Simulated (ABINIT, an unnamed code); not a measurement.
# Diamond (Fd-3m, 2 atoms a cell): one start, several treatments of the self-energy, part 2 of 2

Wanted: the gap of Diamond (Fd-3m, 2 atoms a cell) under several approximations.

ABINIT 10.8.3.22 (patched build); LDA and many-body steps on it, plane waves. Known limits of the many-body steps: not at the basis limit; coarse k mesh.

So far. Step 5 (G0W0, Engel-Farid plasmon pole): Against G0W0 in ABINIT (6×6×6 mesh, 33 bands, screening to 141.5 eV, Godby-Needs plasmon pole), the gap moves by +0.059 eV. Step 6 (G0W0, von der Linden-Horsch plasmon pole): Against G0W0 in ABINIT (6×6×6 mesh, 33 bands, screening to 141.5 eV, Godby-Needs plasmon pole), the gap moves by +0.022 eV.

### Step 7. One-shot COHSEX

This step: one-shot COHSEX on LDA, plane waves, norm-conserving pseudopotentials.

The input, run.abi:

```
acell 3*1.0 Angstrom
rprim 
  -0.000000000000 1.783370000000 1.783370000000
  1.783370000000 -0.000000000000 1.783370000000
  1.783370000000 1.783370000000 0.000000000000
ntypat 1
znucl 6
natom 2
typat 1 1
xred 
  -0.000000000000 0.000000000000 0.000000000000
  0.250000000000 0.250000000000 0.250000000000
pp_dirpath "pseudos"
pseudos "C.upf"
ecut 37
ngkpt 6 6 6
nshiftk 1
shiftk 0 0 0
kptopt 1
chksymbreak 0
istwfk *1
occopt 1
irdwfk 1
optdriver 4
nband 33
gwcalctyp 7
ecutsigx 37
symsigma 1
nkptgw 2
kptgw 
  0.0000000000 0.0000000000 0.0000000000
  0.3333333333 0.3333333333 0.0000000000
bdgw 
  2 7
  3 6
ecuteps 5.2
irdscr 1
indata_prefix "in"
outdata_prefix "out"
tmpdata_prefix "tmp"
```

The run is started by

```sh
$ abinit run.abi > log
```

Numbers of over 12 decimals in the logs are rounded to 6 here.

What it wrote:

```text
.Version 10.8.3.22 of ABINIT. v10.8.2 released Aug 2026.

 Symmetries : space group Fd -3 m (#227); Bravais cF (face-center cubic)
[... echo of the input left out ...]
== DATASET  1 ==================================================================
-   mpi_nproc: 1, omp_nthreads: -1 (-1 if OMP is not activated)

--- !DatasetInfo
iteration_state: {dtset: 1, }
dimensions: {natom: 2, nkpt: 16, mband: 33, nsppol: 1, nspinor: 1, nspden: 1, mpw: 869, }
cutoff_energies: {ecut:  37.0, pawecutdg:  -1.0, }
[...]
Band     E0 <VxcDFT>   SigX SigC(E0)      Z dSigC/dE  Sig(E)    E-E0       E
[...]
5  14.197 -14.412  -8.811  -6.609   1.000   0.000 -15.419  -1.007  13.190
        6  17.756 -13.422  -7.015  -7.127   1.000   0.000 -14.143  -0.720  17.036

== END DATASET(S) ==============================================================
================================================================================

 -outvars: echo values of variables after computation  --------
           etotal      0.0000000000E+00
            nband          33
             nkpt          16
          spgroup         227
 [... the other variables as echoed above ...]

 Calculation completed.
```

Hardware: 1 MPI rank of Arm Neoverse V2, shared host.

Numbers from this step:

```
quasiparticle gap on the points computed              : 6.324 eV
starting gap on the mesh                              : 4.162 eV
k of the valence top                                  : 0, 0, 0
k of the conduction bottom                            : 0.3333, 0.3333, 0
least direct quasiparticle gap on the computed points : 7.904 eV
```

Against G0W0 in ABINIT (6×6×6 mesh, 33 bands, screening to 141.5 eV, Godby-Needs plasmon pole), the gap moves by +0.805 eV.

### Step 8. One-shot Hartree-Fock

This step: one-shot Hartree-Fock on LDA, plane waves, norm-conserving pseudopotentials.

Changes to run.abi since step 7:

```diff
@@ -24,4 +24,4 @@
 optdriver 4
-nband 33
-gwcalctyp 7
+nband 8
+gwcalctyp 5
 ecutsigx 37
@@ -35,4 +35,4 @@
   3 6
-ecuteps 5.2
-irdscr 1
+ixc_sigma 40
+fftgw 31
 indata_prefix "in"
```

The run is started by

```sh
$ abinit run.abi > log
```

What it wrote:

```text
.Version 10.8.3.22 of ABINIT. v10.8.2 released Aug 2026.

 Symmetries : space group Fd -3 m (#227); Bravais cF (face-center cubic)
[... echo of the input left out ...]
== DATASET  1 ==================================================================
-   mpi_nproc: 1, omp_nthreads: -1 (-1 if OMP is not activated)

--- !DatasetInfo
iteration_state: {dtset: 1, }
dimensions: {natom: 2, nkpt: 16, mband: 8, nsppol: 1, nspinor: 1, nspden: 1, mpw: 869, }
cutoff_energies: {ecut:  37.0, pawecutdg:  -1.0, }
[...]
Band     E0 <VxcDFT>   SigX SigC(E0)      Z dSigC/dE  Sig(E)    E-E0       E
[...]
5  14.197 -14.412  -8.811   0.000   1.000   0.000  -8.811   5.601  19.799
        6  17.756 -13.422  -7.015   0.000   1.000   0.000  -7.015   6.407  24.163

== END DATASET(S) ==============================================================
================================================================================

 -outvars: echo values of variables after computation  --------
           etotal      0.0000000000E+00
            nband           8
             nkpt          16
          spgroup         227
 [... the other variables as echoed above ...]

 Calculation completed.
```

Numbers from this step:

```
quasiparticle gap on the points computed              : 12.25 eV
starting gap on the mesh                              : 4.162 eV
k of the valence top                                  : 0, 0, 0
k of the conduction bottom                            : 0.3333, 0.3333, 0
least direct quasiparticle gap on the computed points : 14.18 eV
```

Against G0W0 in ABINIT (6×6×6 mesh, 33 bands, screening to 141.5 eV, Godby-Needs plasmon pole), the gap moves by +6.731 eV.

### Step 9. Screening, 6×6×6 mesh, 33 bands, screening to 141.5 eV

This step: RPA screening on LDA, plane waves, norm-conserving pseudopotentials.

Changes to run.abi since step 8:

```diff
@@ -23,16 +23,14 @@
 irdwfk 1
-optdriver 4
-nband 8
-gwcalctyp 5
-ecutsigx 37
-symsigma 1
-nkptgw 2
-kptgw 
-  0.0000000000 0.0000000000 0.0000000000
-  0.3333333333 0.3333333333 0.0000000000
-bdgw 
-  2 7
-  3 6
-ixc_sigma 40
-fftgw 31
+optdriver 3
+nband 33
+ecuteps 5.2
+inclvkb 2
+awtr 1
+symchi 1
+gwcalctyp 2
+nfreqre 16
+freqremax 40 eV
+nfreqim 8
+spmeth 1
+nomegasf 120
 indata_prefix "in"
```

The run is started by

```sh
$ abinit run.abi > log
```

What it wrote:

```text
.Version 10.8.3.22 of ABINIT. v10.8.2 released Aug 2026.

 Symmetries : space group Fd -3 m (#227); Bravais cF (face-center cubic)
[... echo of the input left out ...]
== DATASET  1 ==================================================================
-   mpi_nproc: 1, omp_nthreads: -1 (-1 if OMP is not activated)

--- !DatasetInfo
iteration_state: {dtset: 1, }
dimensions: {natom: 2, nkpt: 16, mband: 33, nsppol: 1, nspinor: 1, nspden: 1, mpw: 869, }
cutoff_energies: {ecut:  37.0, pawecutdg:  -1.0, }
electrons: {nelect:   8.00000000E+00, charge:   0.00000000E+00, occopt:   1.00000000E+00, tsmear:   1.00000000E-02, }

 SCREENING: Calculation of the susceptibility and dielectric matrices

 Based on a program developped by R.W. Godby, V. Olevano, G. Onida, and L. Reining.
 Incorporated in ABINIT by V. Olevano, G.-M. Rignanese, and M. Torrent.
.Using double precision arithmetic ; gwpc =  8

[... cell and pseudopotentials left out ...]
--------------------------------------------------------------------------------

 ==== K-mesh for the wavefunctions ====
 Number of points in the irreducible wedge :    16
[... list of points left out ...]
 Together with 48 symmetry operations and time-reversal symmetry
 yields   216 points in the full Brillouin Zone.

 ==== Q-mesh for the screening function ====
 Number of points in the irreducible wedge :    16
[... list of points left out ...]
 Together with 48 symmetry operations and time-reversal symmetry
 yields   216 points in the full Brillouin Zone.

 setmesh: FFT mesh size selected  =    20x   20x   20
          total number of points  =         8000

 vcoul_init : cutoff-mode = AUXILIARY_FUNCTION
 q-points for optical limit:   1
     1)      0.000010    0.000020    0.000030

- screening: taking advantage of time-reversal symmetry
- Maximum band index for partially occupied states nbvw = 4
- Remaining bands to be divided among processors   nbcw = 29
- Number of bands treated by each node ~29

 Number of electrons calculated from density =    8.0000; Expected =    8.0000
 average of density, n =  0.104505
 r_s =    1.3170
 omega_plasma =   31.1835 [eV]

 calculating chi0 at frequencies [eV] :
  1    0.000000E+00    0.000000E+00
  2    2.666667E+00    0.000000E+00
  3    5.333333E+00    0.000000E+00
[...]
23    0.000000E+00    7.941899E+01
 24    0.000000E+00    1.118228E+02

--------------------------------------------------------------------------------
  q-point number  1        q = ( 0.000000, 0.000000, 0.000000) [r.l.u.]
--------------------------------------------------------------------------------
[... chi0 elements left out ...]
  [... further frequencies ...]

 No. of calculated frequencies >  15, stop printing
 For q-point:  0.000010 0.000020 0.000030
  dielectric constant =   5.8609
  dielectric constant without local fields =   6.2391

  Average fulfillment of the sum rule on Im[epsilon] for q-point    1 :     72.03  [%]
[... wings left out ...]
  q-point number  2        q = ( 0.166667, 0.000000, 0.000000) [r.l.u.]
--------------------------------------------------------------------------------
[... chi0 elements left out ...]
  [... further frequencies ...]

 No. of calculated frequencies >  15, stop printing
  Average fulfillment of the sum rule on Im[epsilon] for q-point    2 :     92.18  [%]

 [... 14 further q-points ...]
```

Numbers from this step:

```yaml
eps_infinity_with_local_fields_on_this_mesh_along_the_program_s_q_direction: 5.861
the_same_without_local_fields: 6.239
plasma_frequency: 31.18 eV
plane_waves_in_the_screening_matrix: 51
```

### Step 10. G0W0, contour deformation

This step: G0W0 on LDA, plane waves, norm-conserving pseudopotentials.

Changes to run.abi since step 9:

```diff
@@ -23,14 +23,16 @@
 irdwfk 1
-optdriver 3
+optdriver 4
 nband 33
+gwcalctyp 2
+ecutsigx 37
+symsigma 1
+nkptgw 2
+kptgw 
+  0.0000000000 0.0000000000 0.0000000000
+  0.3333333333 0.3333333333 0.0000000000
+bdgw 
+  2 7
+  3 6
 ecuteps 5.2
-inclvkb 2
-awtr 1
-symchi 1
-gwcalctyp 2
-nfreqre 16
-freqremax 40 eV
-nfreqim 8
-spmeth 1
-nomegasf 120
+irdscr 1
 indata_prefix "in"
```

The run is started by

```sh
$ abinit run.abi > log
```

What it wrote:

```text
.Version 10.8.3.22 of ABINIT. v10.8.2 released Aug 2026.

 Symmetries : space group Fd -3 m (#227); Bravais cF (face-center cubic)
[... echo of the input left out ...]
== DATASET  1 ==================================================================
-   mpi_nproc: 1, omp_nthreads: -1 (-1 if OMP is not activated)

--- !DatasetInfo
iteration_state: {dtset: 1, }
dimensions: {natom: 2, nkpt: 16, mband: 33, nsppol: 1, nspinor: 1, nspden: 1, mpw: 869, }
cutoff_energies: {ecut:  37.0, pawecutdg:  -1.0, }
[...]
Band     E0 <VxcDFT>   SigX SigC(E0)      Z dSigC/dE  Sig(E)    E-E0       E
[...]
6  17.756 -13.422  -7.015  -5.201   0.835  -0.197 -12.415   1.008  18.764
        6   0.000   0.000   0.000  -0.002   0.000   0.000  -0.001  -0.001  -0.001

== END DATASET(S) ==============================================================
================================================================================

 -outvars: echo values of variables after computation  --------
           etotal      0.0000000000E+00
            nband          33
             nkpt          16
          spgroup         227
 [... the other variables as echoed above ...]

 Calculation completed.
```

Numbers from this step:

```yaml
g0w0_gap_on_the_points_computed: 5.538 eV
starting_gap_on_the_mesh: 4.162 eV
k_of_the_valence_top: 0, 0, 0
k_of_the_conduction_bottom: 0.3333, 0.3333, 0
least_direct_g0w0_gap_on_the_computed_points: 7.300 eV
```

Against G0W0 in ABINIT (6×6×6 mesh, 33 bands, screening to 141.5 eV, Godby-Needs plasmon pole), the gap moves by +0.019 eV.

### Step 11. Side by side

```csv
run,mesh,bands,screening cutoff (eV),DFT gap (eV),gap on the mesh (eV),direct (eV),ε∞ used
"G0W0, Godby-Needs plasmon pole",6×6×6,33,141.5,4.162,5.519,7.289,5.85
"G0W0, Engel-Farid plasmon pole",6×6×6,33,141.5,4.162,5.578,7.368,5.85
"G0W0, von der Linden-Horsch plasmon pole",6×6×6,33,141.5,4.162,5.541,7.357,5.85
one-shot COHSEX,6×6×6,33,141.5,4.162,6.324,7.904,5.85
one-shot Hartree-Fock,6×6×6,-,-,4.162,12.250,14.181,-
"G0W0, contour deformation",6×6×6,33,141.5,4.162,5.538,7.300,5.86
```

### Step 12. Summary of results

```json
{"G0W0, Godby-Needs plasmon pole": "5.519 eV", "G0W0, Engel-Farid plasmon pole": "5.578 eV", "G0W0, von der Linden-Horsch plasmon pole": "5.541 eV", "one-shot COHSEX": "6.324 eV", "one-shot Hartree-Fock": "12.250 eV", "G0W0, contour deformation": "5.538 eV", "known limits": "not at the basis limit; coarse k mesh"}
```

**Reading.** G0W0, Engel-Farid plasmon pole: +0.059 eV against G0W0, Godby-Needs plasmon pole. G0W0, von der Linden-Horsch plasmon pole: +0.022 eV against G0W0, Godby-Needs plasmon pole. One-shot COHSEX: +0.805 eV against G0W0, Godby-Needs plasmon pole. One-shot Hartree-Fock: +6.731 eV against G0W0, Godby-Needs plasmon pole. G0W0, contour deformation: +0.019 eV against G0W0, Godby-Needs plasmon pole. Bare exchange alone opens the gap to 12.25 eV; against G0W0, correlation takes back 6.73 eV. Static COHSEX lies above G0W0: it lacks the factor Z and overstates the Coulomb hole of the filled states. Against experiment, by G0W0, Godby-Needs plasmon pole: the gap of 5.52 eV lies +0.02 eV from the measured 5.5 eV (kind not stated, quoted 2019); the gap of 5.52 eV lies +0.05 eV from the measured 5.47 eV (kind not stated, quoted 2024). These are gaps on the mesh, at modest bands and cutoff. The calculation has static nuclei and no excitons; a measured gap holds zero-point and thermal motion, which mostly lowers it. Bands and cutoff are finite, so the gap is not at the basis limit. The miss can reach some tenths of an eV and take either sign; the mesh is an error of its own. In the G0W0 runs levels were corrected at 2 k points alone, so a gap called «on the mesh» is the least over those, and an edge elsewhere would be missed. The 6×6×6 mesh is coarse for this cell, which bears on the long-range parts of exchange and screening.

[Paths, hosts, dates, memory and timing lines, banners, echoed tables and standing remarks are left out of the program output.]

[Logs are printed without paths, hosts, clocks, repeated set-up lines and the standing remarks that a program may print on its own settings, such as how far it seeks lower states.]

[Runs of the session that timed out or met a known fault of the program may be left out.]

[Hosts, paths, dates, database ids (printed as entryN), source tags and the programs' standing remarks are cut or masked in the printed files.]

[G0W0 gaps are taken among the corrected bands and points alone; a level outside them can change the order at an edge.]

[Where the unnamed code stands beside ABINIT at settings called matched, ABINIT's density can come from a denser mesh and the files from another edition; pairs whose starting gaps differed by over 0.03 eV were left out, so agreement reads better than it is.]
